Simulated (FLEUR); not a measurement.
Entries from a set of simulations; values are calculated unless marked as measured.

### HRh: parallel and opposed starts

Symmetry: Fm-3m, No. 225, cubic system. The conventional cell has a = 4.025 Å, b = 4.025 Å, c = 4.025 Å, α = 90.00°, β = 90.00°, γ = 90.00°. Nearest to H lie 6 Rh at 2.01 Å. Rh has 6 H at 2.01 Å nearest. Farther neighbours are not listed.

```
method                   : PBE; all-electron FLAPW, Dirac cores, scalar-relativistic bands
program                  : FLEUR MaX-R8.1
settings of one run      : kmax 4.02 1/bohr, gmax 12.1 1/bohr, muffin tin radii H: 1.12, Rh: 2.58 bohr, lmax H: [6, 4], Rh: [10, 8], hist occupations, smearing width 0.08 eV, mixer Anderson, mixing 0.05, max iterations 90, stop 2.00e-5 me/bohr³, collinear spin, 12×12×6 k-mesh, mesh matched on, starting moments 0 0 1 -1 μB
cost                     : 4 runs, 3.5 min in all on 4 MPI ranks of Intel Xeon Platinum 8559C (Emerald Rapids), shared host (the runs of this entry)
lowest state found       : non-magnetic (initial antiferro q=(0,0,1/2) +-)
largest site spin moment : 0 μB
```

The lowest state carries no moment above 0.15 μB, and no start kept one. Only 4 starts were tried; other patterns of signs, canted and longer-period orders were not.

[Logs and program files are shortened in this print: banners, set-up blocks, solver, clock and traceback lines can be left out without a mark of their own.]

[Logs are printed without paths, hosts, clocks, repeated set-up lines and the standing remarks that a program may print on its own settings, such as how far it seeks lower states.]

[Hosts, paths, dates, database ids (printed as entryN), source tags and the programs' standing remarks are cut or masked in the printed files.]

[Where a cell is said to come from a database of computed structures, the database is the Materials Project.]
